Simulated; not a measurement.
# ZnSe (Stilleite, F-43m) under biaxial strain in the (001) plane

Wanted: the shifts of the zone-centre modes of ZnSe (Stilleite, F-43m) with strain.

Method: DFT LDA, scalar-relativistic, plane waves, PAW; PAW set soft_1.

This is a report of a sequence of runs, with most program output left out.

### 1. The starting structure

The structure is cubic, space group F-43m (No. 216). Conventional cell: a = 5.668 Å, b = 5.668 Å, c = 5.668 Å, α = 90.00°, β = 90.00°, γ = 90.00°. Nearest to Zn lie 4 Se at 2.45 Å. Nearest to Se lie 4 Zn at 2.45 Å. Farther neighbours and most contacts between anions are not listed.

### 2. Bringing the structure to rest

Harmonic phonons are second derivatives at a point where the forces vanish, and they are wanted at zero stress, so atoms and cell are relaxed first.

The input, input.yaml:

```yaml
crystal:
  lattice:
    - [0.0, 2.8338, 2.8338]
    - [2.8338, 0.0, 2.8338]
    - [2.8338, 2.8338, 0.0]
  atoms:
    - { symbol: Zn, position: [0.0, 0.0, 0.0] }
    - { symbol: Se, position: [0.75, 0.75, 0.75] }
kpoints:
  mp_grid: { grid: [8, 8, 8] }
hamiltonian:
  xc: lda
  pseudopotentials: { kind: paw, paw: { folder: soft_1 }, xc_functional: pbe }
scf:
  occupations: { method: gaussian, width: 0.02 }
output:
  forces: true
  stress: true
  eigenvalues: true
relax:
  adjacent_minimum: "off"
  f_tol: 0.005
  max_steps: 80
  cell: { stress_tol: 0.05 }
```

The run is started by

```sh
dft run input.yaml --threads 4 --pin off --max-ram 10240MiB --backend cpu --events-out ev --progress --plain --runs-dir out
```

It took 3.3 s on 4 threads of Arm Neoverse V2, shared host; peak memory 0.35 GiB.

The steps of the relaxation:

```tsv
step	energy less that of the first step (eV)	largest force component (eV/Å)	pressure (GPa)	volume (Å³)
1	0.0000	0.0000	-3.40	45.51
2	-0.0254	0.0000	-0.87	43.68
3	-0.0270	0.0000	0.09	43.08
4	-0.0270	0.0000	0.00	43.14
5*	-0.0264	0.0000	0.00	43.14
```

Relaxation steps marked * repeat the geometry before them on a plane-wave basis chosen anew for their cell, so energy and pressure can jump there.

The run keeps the 24 symmetry operations that it works with, so distortions that break them were not tested.

```tsv
conventional cell, symmetrised	before	after	change
a (Å)	5.668	5.567	-1.8 %
b (Å)	5.668	5.567	-1.8 %
c (Å)	5.668	5.567	-1.8 %
volume (Å³/atom)	22.76	21.57	-5.2 %
```

Final coordinates:

```cif
data_structure
_symmetry_space_group_name_H-M 'P 1'
_symmetry_Int_Tables_number 1
_cell_length_a 3.9367
_cell_length_b 3.9367
_cell_length_c 3.9367
_cell_angle_alpha 60.000
_cell_angle_beta 60.000
_cell_angle_gamma 60.000
_cell_volume 43.14
loop_
_atom_site_label
_atom_site_type_symbol
_atom_site_fract_x
_atom_site_fract_y
_atom_site_fract_z
_atom_site_occupancy
Zn1 Zn 0.00000 0.00000 0.00000 1
Se2 Se 0.75000 0.75000 0.75000 1
```

Numbers from this step:

```
pressure          : -0.001325 GPa
gap on the k-mesh : 1.246 eV
volume per atom   : 21.57 Å³
```

In this step the volume went from 22.76 to 21.57 Å³/atom.

### 3. Tight relaxation

A first tight relaxation and response on 8×8×8 k points, not shown, drew a warning on the mesh, so the tight relaxation is repeated on 12×12×12 points.

input.yaml, the sections that differ from step 2:

```yaml
crystal:
  lattice:
    - [0.0, 2.7836754256, 2.7836754256]
    - [2.7836754256, 0.0, 2.7836754256]
    - [2.7836754256, 2.7836754256, 0.0]
  atoms:
    - { symbol: Zn, position: [0.0, 0.0, 0.0] }
    - { symbol: Se, position: [0.75, 0.75, 0.75] }
kpoints:
  mp_grid: { grid: [12, 12, 12] }
scf:
  occupations: { method: fixed }
relax:
  adjacent_minimum: "off"
  f_tol: 0.001
  max_steps: 60
  cell: { stress_tol: 0.01 }
# hamiltonian, output: as in step 2
```

Run time: 3.2 s. Hardware: 4 threads; peak memory 0.39 GiB; 12 s of CPU time.

Little changed from the start: no atom moved by 0.005 Å and no cell edge by 0.1 %.

This step gave:

```
pressure          : -0.002380 GPa
gap on the k-mesh : 1.247 eV
```

The forces vanish by symmetry and the pressure is -0.002 GPa, within the tolerances set. The cell now holds 21.57 Å³/atom.

### 4. Modes at rest

The modes at rest are the reference of the series, and the response to a field gives the dielectric tensor and the Born charges.

Changes to input.yaml since step 3:

```diff
@@ -16,9 +16,6 @@
 output:
-  forces: true
-  stress: true
   eigenvalues: true
-relax:
-  adjacent_minimum: "off"
-  f_tol: 0.001
-  max_steps: 60
-  cell: { stress_tol: 0.01 }
+phonons:
+  method: dfpt
+  dielectric: true
+  rigid_motions: translations
```

Run time: 46 s. Hardware: 4 threads; peak memory 1.3 GiB; 2.9 min of CPU time.

This step gave:

```yaml
sum_rule_residual_before_enforcement: 4.22e-5 eV/Å²
miss_of_the_charge_sum_rule: 3.26e-4 e
estimated_error_of_the_dielectric_tensor: 0.02001
estimated_error_of_the_born_charges: 0.01683 e
point_group: -43m
highest_optical_mode_at_the_zone_centre_no_lo_to_term: 217.8 cm⁻¹
lowest_optical_zone_centre_mode: 217.8 cm⁻¹
mean_high_frequency_dielectric_constant: 7.507
largest_born_charge_third_of_the_trace: 1.969 e
mean_static_dielectric_constant: 10.11
top_of_the_zone_centre_spectrum_with_the_field: 252.8 cm⁻¹
```

Without the LO-TO term. Patterns of degenerate modes are one choice out of their space. The modes at Γ (shares of kinetic energy by element, %):

```tsv
mode	frequency (cm⁻¹)	symmetry	Zn %	Se %
1	0.0	acoustic	45	55
2	0.0	acoustic	45	55
3	0.0	acoustic	45	55
4	217.8	T2	55	45
5	217.8	T2	55	45
6	217.8	T2	55	45
```

Displacements in mode 5 (217.8 cm⁻¹), the largest set to 1:
```
Zn1  1.00  0.00  0.00
Se2 -0.83  0.00  0.00
```

Optical modes at the zone centre, without and with the macroscopic field of the longitudinal modes; each column is sorted by frequency, so a row need not hold one and the same mode. Modes with and without the field, by row:

```tsv
rank among optical modes	no field (cm⁻¹)	q along (1, 0, 0) (cm⁻¹)
1	217.8	217.8
2	217.8	217.8
3	217.8	252.8
```

Born charge (rows field, columns displacement) (e), principal values of the symmetric part by kind of site:

```tsv
atom	atoms with these values	low	middle	high	mean
Zn1	1	1.97	1.97	1.97	1.97
Se2	1	-1.97	-1.97	-1.97	-1.97
```

In full for Se2:

```
-1.97  0.00  0.00
 0.00 -1.97  0.00
 0.00  0.00 -1.97
```

High-frequency dielectric tensor:

```
7.51 0.00 0.00
0.00 7.51 0.00
0.00 0.00 7.51
```

Static dielectric tensor (ions relaxed, fixed cell):

```
10.11  0.00  0.00
 0.00 10.11  0.00
 0.00  0.00 10.11
```

Transverse modes. Lines of the infrared spectrum (strongest = 100):

```tsv
position (cm⁻¹)	label	relative intensity
218	T2	100
```

Before it was imposed, the acoustic sum rule was missed by 4.2e-5 eV/Å² and the charge sum rule by 3.3e-4 e. Small misses are needed for a sound result but don't prove that mesh and cutoff are converged. The lowest optical mode is real, 218 cm⁻¹.

The log warns of the k mesh: “the force constants stand on the 12×12×12 k-mesh, whose period is 12.18 times the interband length at k = (0.0000, 0.0000, 0.0000), direct gap 1.247 eV, under 14: take them and everything formed from them as unconverged”. So the frequencies of this run count as unconverged too.

### 5. A member of the series: biaxial strain of +4 % in the (001) plane

The cell takes a biaxial strain of +4 % in the (001) plane. The strained lengths are held, while the rest of the cell and the atoms relax.

input.yaml, the sections that differ from step 4:

```yaml
crystal:
  lattice:
    - [0.0, 2.8950224428, 2.6800216182]
    - [2.8950224428, 0.0, 2.6800216182]
    - [2.8950224428, 2.8950224428, 0.0]
  atoms:
    - { symbol: Zn, position: [0.0, 0.0, 0.0] }
    - { symbol: Se, position: [0.75, 0.75, 0.75] }
  conventional_axes: [[-1, 1, 1], [1, -1, 1], [1, 1, -1]]
scf:
  occupations: { method: gaussian, width: 0.02 }
output:
  forces: true
  stress: true
  eigenvalues: true
relax:
  adjacent_minimum: "off"
  f_tol: 0.001
  max_steps: 60
  cell: { stress_tol: 0.01, fix: [a, b, gamma] }
# kpoints, hamiltonian: as in step 4
# phonons: removed
```

Elapsed: 12 s, on 4 threads; peak memory 0.47 GiB; 46 s of CPU time.

The steps of the relaxation:

```tsv
step	energy less that of the first step (eV)	largest force component (eV/Å)	pressure (GPa)	volume (Å³)
1	0.0000	0.0000	-2.77	44.92
2	-0.0017	0.0000	-2.28	44.54
3	-0.0020	0.0000	-2.00	44.32
4*	-0.0019	0.0000	-2.00	44.32
```

Relaxation steps marked * repeat the geometry before them on a plane-wave basis chosen anew for their cell, so energy and pressure can jump there.

Forces are held to the 8 operations that the run works with; a distortion that breaks them can't arise in this run.

```tsv
conventional cell, symmetrised	before	after	change
a (Å)	4.094	4.094	+0.0 %
b (Å)	4.094	4.094	+0.0 %
c (Å)	5.360	5.288	-1.3 %
volume (Å³/atom)	22.46	22.16	-1.3 %
```

The relaxed structure:

```xyz
2
Lattice="0.0000 2.8950 2.6442 2.8950 0.0000 2.6442 2.8950 2.8950 0.0000" Properties=species:S:1:pos:R:3 pbc="T T T"
Zn    0.0000    0.0000    0.0000
Se    4.3425    4.3425    3.9663
```

Numbers from this step:

* pressure: -2.002 GPa
* gap on the k-mesh: 0.9222 eV
* volume per atom: 22.16 Å³

The forces vanish by symmetry.

### 6. Zone-centre modes of the member: biaxial strain of +4 % in the (001) plane

The zone-centre modes follow for biaxial strain of +4 % in the (001) plane, with the response to a field.

input.yaml, the sections that differ from step 5:

```yaml
crystal:
  lattice:
    - [0.0, 2.8950224428, 2.6442146041]
    - [2.8950224428, 0.0, 2.6442146041]
    - [2.8950224428, 2.8950224428, 0.0]
  atoms:
    - { symbol: Zn, position: [0.0, 0.0, 0.0] }
    - { symbol: Se, position: [0.75, 0.75, 0.75] }
scf:
  occupations: { method: fixed }
output:
  eigenvalues: true
phonons:
  method: dfpt
  dielectric: true
  rigid_motions: translations
# kpoints, hamiltonian: as in step 5
# relax: removed
```

The job ended after 2.9 min (4 threads; peak memory 2.9 GiB; 11 min of CPU time).

This step gave:

- sum-rule residual before enforcement: 3.13e-5 eV/Å²
- miss of the charge sum rule: 3.95e-4 e
- estimated error of the dielectric tensor: 0.02098
- estimated error of the Born charges: 0.01686 e
- point group: -42m
- highest optical mode at the zone centre (no LO-TO term): 207.1 cm⁻¹
- lowest optical zone-centre mode: 202.2 cm⁻¹
- mean high-frequency dielectric constant: 7.715
- largest Born charge (third of the trace): 2.030 e
- mean static dielectric constant: 10.75
- top of the zone-centre spectrum with the field: 246.7 cm⁻¹

Without the LO-TO term. Patterns of degenerate modes are one choice out of their space. Modes at Γ, with each element's share of the kinetic energy:

```tsv
mode	frequency (cm⁻¹)	symmetry	Zn %	Se %
1	0.0	acoustic	45	55
2	0.0	acoustic	45	55
3	0.0	acoustic	45	55
4	202.2	B2	55	45
5	207.1	E	55	45
6	207.1	E	55	45
```

Transverse modes. Lines of the infrared spectrum (strongest = 100):

```tsv
position (cm⁻¹)	label	relative intensity
202	B2	37
207	E	100
```

Without the LO-TO term the lowest optical mode is real, 202 cm⁻¹, and the highest lies at 207.1 cm⁻¹.

The log warns of the k mesh: “the force constants stand on the 12×12×12 k-mesh, whose period is 11.44 times the interband length at k = (0.0000, 0.0000, 0.0000), direct gap 0.922 eV, under 14: take them and everything formed from them as unconverged”. So the frequencies of this run count as unconverged too.

### 7. A member of the series: biaxial strain of -4 % in the (001) plane

The cell takes a biaxial strain of -4 % in the (001) plane. The strained lengths are held, while the rest of the cell and the atoms relax.

input.yaml, the sections that differ from step 6:

```yaml
crystal:
  lattice:
    - [0.0, 2.6723284084, 2.8822973205]
    - [2.6723284084, 0.0, 2.8822973205]
    - [2.6723284084, 2.6723284084, 0.0]
  atoms:
    - { symbol: Zn, position: [0.0, 0.0, 0.0] }
    - { symbol: Se, position: [0.75, 0.75, 0.75] }
  conventional_axes: [[-1, 1, 1], [1, -1, 1], [1, 1, -1]]
scf:
  occupations: { method: gaussian, width: 0.02 }
output:
  forces: true
  stress: true
  eigenvalues: true
relax:
  adjacent_minimum: "off"
  f_tol: 0.001
  max_steps: 60
  cell: { stress_tol: 0.01, fix: [a, b, gamma] }
# kpoints, hamiltonian: as in step 6
# phonons: removed
```

Wall time 11 s (4 threads); peak memory 0.45 GiB.

The steps of the relaxation:

```tsv
step	energy less that of the first step (eV)	largest force component (eV/Å)	pressure (GPa)	volume (Å³)
1	0.0000	0.0000	3.58	41.17
2	-0.0017	0.0000	2.90	41.48
3	-0.0019	0.0000	2.59	41.63
4*	-0.0020	0.0000	2.59	41.63
```

Relaxation steps marked * repeat the geometry before them on a plane-wave basis chosen anew for their cell, so energy and pressure can jump there.

The run keeps the 8 symmetry operations that it works with, so distortions that break them were not tested.

```tsv
conventional cell, symmetrised	before	after	change
a (Å)	3.779	3.779	-0.0 %
b (Å)	3.779	3.779	-0.0 %
c (Å)	5.765	5.829	+1.1 %
volume (Å³/atom)	20.58	20.81	+1.1 %
```

Final coordinates:

```cif
data_structure
_symmetry_space_group_name_H-M 'P 1'
_symmetry_Int_Tables_number 1
_cell_length_a 3.9542
_cell_length_b 3.9542
_cell_length_c 3.7792
_cell_angle_alpha 61.453
_cell_angle_beta 61.453
_cell_angle_gamma 57.094
_cell_volume 41.63
loop_
_atom_site_label
_atom_site_type_symbol
_atom_site_fract_x
_atom_site_fract_y
_atom_site_fract_z
_atom_site_occupancy
Zn1 Zn 0.00000 0.00000 0.00000 1
Se2 Se 0.75000 0.75000 0.75000 1
```

This step gave:

```yaml
pressure: 2.589 GPa
gap_on_the_k_mesh: 1.233 eV
volume_per_atom: 20.81 Å³
```

The forces vanish by symmetry.

The cell grew by 1.1 % in volume.

### 8. Zone-centre modes of the member: biaxial strain of -4 % in the (001) plane

The zone-centre modes follow for biaxial strain of -4 % in the (001) plane, with the response to a field.

input.yaml, the sections that differ from step 7:

```yaml
crystal:
  lattice:
    - [0.0, 2.6723284084, 2.9144434983]
    - [2.6723284084, 0.0, 2.9144434983]
    - [2.6723284084, 2.6723284084, 0.0]
  atoms:
    - { symbol: Zn, position: [0.0, 0.0, 0.0] }
    - { symbol: Se, position: [0.75, 0.75, 0.75] }
scf:
  occupations: { method: fixed }
output:
  eigenvalues: true
phonons:
  method: dfpt
  dielectric: true
  rigid_motions: translations
# kpoints, hamiltonian: as in step 7
# relax: removed
```

Run time: 2.6 min. Hardware: 4 threads; peak memory 3.3 GiB.

Numbers from this step:

* sum-rule residual before enforcement: 1.07e-4 eV/Å²
* miss of the charge sum rule: 0.001058 e
* estimated error of the dielectric tensor: 0.02063
* estimated error of the Born charges: 0.01757 e
* highest optical mode at the zone centre (no LO-TO term): 235.8 cm⁻¹
* lowest optical zone-centre mode: 225.4 cm⁻¹
* mean high-frequency dielectric constant: 7.527
* largest Born charge (third of the trace): 1.929 e
* mean static dielectric constant: 9.876
* top of the zone-centre spectrum with the field: 272.8 cm⁻¹

Without the LO-TO term. Patterns of degenerate modes are one choice out of their space. The modes at Γ (shares of kinetic energy by element, %):

```tsv
mode	frequency (cm⁻¹)	symmetry	Zn %	Se %
1	0.0	acoustic	45	55
2	0.0	acoustic	45	55
3	0.0	acoustic	45	55
4	225.4	E	55	45
5	225.4	E	55	45
6	235.8	B2	55	45
```

Transverse modes. Lines of the infrared spectrum (strongest = 100):

```tsv
position (cm⁻¹)	label	relative intensity
225	E	100
236	B2	65
```

Without the LO-TO term the lowest optical mode is real, 225 cm⁻¹, and the highest lies at 235.8 cm⁻¹.

The log warns of the k mesh: “the force constants stand on the 12×12×12 k-mesh, whose period is 11.69 times the interband length at k = (0.0000, 0.0000, 0.0000), direct gap 1.233 eV, under 14: take them and everything formed from them as unconverged”. So the frequencies of this run count as unconverged too.

### 9. All members side by side

The members are set side by side, also those not shown above.

Stress is positive in compression; energies are extrapolated to zero smearing, and E0 is that at rest; the axis is the normal of the plane; the edges not held and the atoms are relaxed in each cell. State of the crystal along the series:

```tsv
strain (%)	in-plane stress (GPa)	free strain along [001] (%)	E - E0 (meV/atom)	gap on mesh (eV)	ε∞ along the axis	ε∞ across the axis, mean	ε0 along the axis	ε0 across the axis, mean	largest Born charge in size, a third of the trace (e)	top mode with the field, highest of q along x, y and z (cm⁻¹)
-4	3.88	4.698	20.08	1.233	7.756	7.412	10.38	9.623	1.929	272.8
-3	2.817	3.543	11.04	1.243	7.67	7.415	10.29	9.704	1.937	267.7
-2	1.819	2.374	4.798	1.249	7.6	7.432	10.22	9.812	1.946	262.7
-1	0.8819	1.192	1.174	1.25	7.546	7.463	10.16	9.948	1.957	257.7
0	-0.00238	0	0	1.247	7.507	7.507	10.11	10.11	1.969	252.8
1	-0.8232	-1.226	1.126	1.159	7.483	7.565	10.08	10.31	1.982	251.5
2	-1.598	-2.463	4.394	1.076	7.475	7.636	10.06	10.53	1.996	250
3	-2.325	-3.724	9.66	0.9971	7.482	7.721	10.05	10.79	2.012	248.4
4	-3.006	-5.01	16.78	0.9222	7.505	7.82	10.06	11.09	2.03	246.7
```

Without the LO-TO term; optical modes are counted from below at rest and tracked from member to member by their patterns, and modes that stay within 0.3 cm⁻¹ of each other stand once; labels, where given, are those at rest; the edges not held and the atoms are relaxed in each cell. Optical modes along the series:

```tsv
strain (%)	optical mode 1 T2, singlet (cm⁻¹)	optical mode 2 T2, doublet (cm⁻¹)
-4	235.8	225.4
-3	231.1	223.8
-2	226.5	222
-1	222.1	220
0	217.8	217.8
1	213.7	215.4
2	209.7	212.9
3	205.9	210.1
4	202.2	207.1
```

Value and slope at zero strain of a cubic (a lower polynomial where under five rows exist) through the rows within 2 % of rest. Slopes at rest:

```tsv
mode	frequency (cm⁻¹)	shift per percent of strain (cm⁻¹)	shift per GPa of compressive stress (cm⁻¹)
optical mode 1 T2, singlet	217.8	-4.21	4.94
optical mode 2 T2, doublet	217.8	-2.29	2.69
```

### 10. Outcome

```
members                                                          : 9
highest optical mode at the zone centre (no LO-TO term), at rest : 217.8 cm⁻¹
biaxial modulus in the (001) plane                               : 85.2 GPa
optical mode 1 T2, singlet, shift per percent                    : -4.21 cm⁻¹
optical mode 2 T2, doublet, shift per percent                    : -2.29 cm⁻¹
```

In words: The stress changes by 0.85 GPa for each percent, a biaxial modulus of 85 GPa in the (001) plane. For each percent the free edge responds with -1.21 %. The strain lowers the symmetry: the level at 217.8 cm⁻¹ splits, into 235.8 and 225.4 cm⁻¹ at -4 %. The fastest shift in the table of slopes is -4.2 cm⁻¹ for each percent (optical mode 1 T2, singlet), or 4.9 cm⁻¹ for each GPa of compressive stress. For small strain, the measured shift of a line that Raman or infrared light can see, divided by its slope, estimates the stress, if the state of stress is of this kind. For infrared-active modes these slopes hold for the transverse lines; longitudinal ones carry the field and shift otherwise. With the field response the log warns that the k mesh is coarse for the force constants too, so the frequencies are to be taken as unconverged. These are harmonic frequencies at zero temperature: anharmonic shifts, linewidths and thermal expansion are left out. The PAW files were made for PBE; the program adapts parts of them to the functional of the run, but their partial waves stay those of PBE, an approximation that was not tested in this session. Only the zone centre was solved, so an instability at another wavevector cannot show here.

[Logs are printed without paths, hosts, clocks, repeated set-up lines and the standing remarks that a program may print on its own settings, such as how far it seeks lower states.]

[Hosts, paths, dates, database ids (printed as entryN), source tags and the programs' standing remarks are cut or masked in the printed files.]
